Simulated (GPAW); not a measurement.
```cif
data_batio3
_symmetry_space_group_name_H-M 'P4mm'
_symmetry_Int_Tables_number 99
_cell_length_a 3.9998
_cell_length_b 3.9998
_cell_length_c 4.0180
_cell_angle_alpha 90.000
_cell_angle_beta 90.000
_cell_angle_gamma 90.000
_cell_volume 64.28
loop_
_atom_site_label
_atom_site_type_symbol
_atom_site_symmetry_multiplicity
_atom_site_Wyckoff_symbol
_atom_site_fract_x
_atom_site_fract_y
_atom_site_fract_z
_atom_site_occupancy
Ba1 Ba 1 a 0.00000 0.00000 0.00000 1
Ti1 Ti 1 b 0.50000 0.50000 0.49000 1
O1 O 2 c 0.00000 0.50000 0.51700 1
O2 O 1 b 0.50000 0.50000 0.01900 1
_calc_subject 'Dielectric function and optical constants of BaTiO3'
_calc_method 'DFT, PBE, plane-wave PAW (GPAW data sets), scalar-relativistic, RPA, optical limit (and 1 further level or step)'
_calc_program 'GPAW 26.7.0'
_calc_settings_of_one_run 'response mesh 8×8×8, line width 0.12 eV, local field cutoff 70 eV, cutoff 550 eV, RPA kernel'
_calc_cost '2 runs, 3.6 min in all on 1 thread of Arm Neoverse V2, shared host (the runs of this entry)'
_calc_notes 'The database entry behind the starting cell differs from later determinations by our own check (c/a about 0.6 % short). In this version of GPAW the matrix elements of the optical limit are incomplete, which can lower ε − 1 by up to a tenth where first-row anions or d states rule, and shift it by more in d metals. Excitons and phonon-assisted transitions are missing; PBE gaps are as a rule too small, which pulls the onset down and ε∞ up. Distinct maxima of Im ε, read by a parabola through the highest points, lie at 3.51 eV (5.3), 4.09 eV (7.6), 7.23 eV (4.8) and 9.04 eV (4.6) for E ∥ x. Spin-orbit coupling is left out although heavy atoms are present.'
_calc_electronic_dielectric_constant_eps_infinity_mean_over_x_y_and_z_by_symmetry_where_fewer_were_run_rpa '5.81'
_calc_main_peak_of_im_epsilon_first_axis '4.09 eV'
```

[Machine, clock and banner lines and Python warnings are left out of the logs.]

[Logs are printed without paths, hosts, clocks, repeated set-up lines and the standing remarks that a program may print on its own settings, such as how far it seeks lower states.]

[Hosts, paths, dates, database ids (printed as entryN), source tags and the programs' standing remarks are cut or masked in the printed files.]
